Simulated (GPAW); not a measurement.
Records of electronic-structure calculations.

```json
{"subject": "LiBr: optical spectrum from first principles", "lattice_ang": [[0.0, 2.7506, 2.7506], [2.7506, 0.0, 2.7506], [2.7506, 2.7506, 0.0]], "atoms": [["Br", 0.5, 0.5, 0.5], ["Li", 0.0, 0.0, 0.0]], "method": "DFT, PBE, plane-wave PAW (GPAW data sets), scalar-relativistic, RPA, optical limit (and 1 further level or step)", "program": "GPAW 26.7.0", "settings_of_one_run": "response mesh 11×11×11, line width 0.15 eV, local field cutoff 50 eV, cutoff 500 eV, RPA kernel", "cost": "2 runs, 33 s in all on 1 thread of Arm Neoverse V2, shared host (the runs of this entry)", "notes": "Excitons and phonon-assisted transitions are missing; PBE gaps are as a rule too small, which pulls the onset down and ε∞ up. Distinct maxima of Im ε, read by a parabola through the highest points, lie at 6.57 eV (4.1), 7.03 eV (4.6), 7.78 eV (5.9) and 8.90 eV (4.1).", "results": {"electronic_dielectric_constant_eps_infinity_mean_over_x_y_and_z_by_symmetry_where_fewer_were_run_rpa": "3.14", "main_peak_of_im_epsilon_first_axis": "7.78 eV"}}
```

[Machine, clock and banner lines and Python warnings are left out of the logs.]

[Logs are printed without paths, hosts, clocks, repeated set-up lines and the standing remarks that a program may print on its own settings, such as how far it seeks lower states.]

[Hosts, paths, dates, database ids (printed as entryN), source tags and the programs' standing remarks are cut or masked in the printed files.]
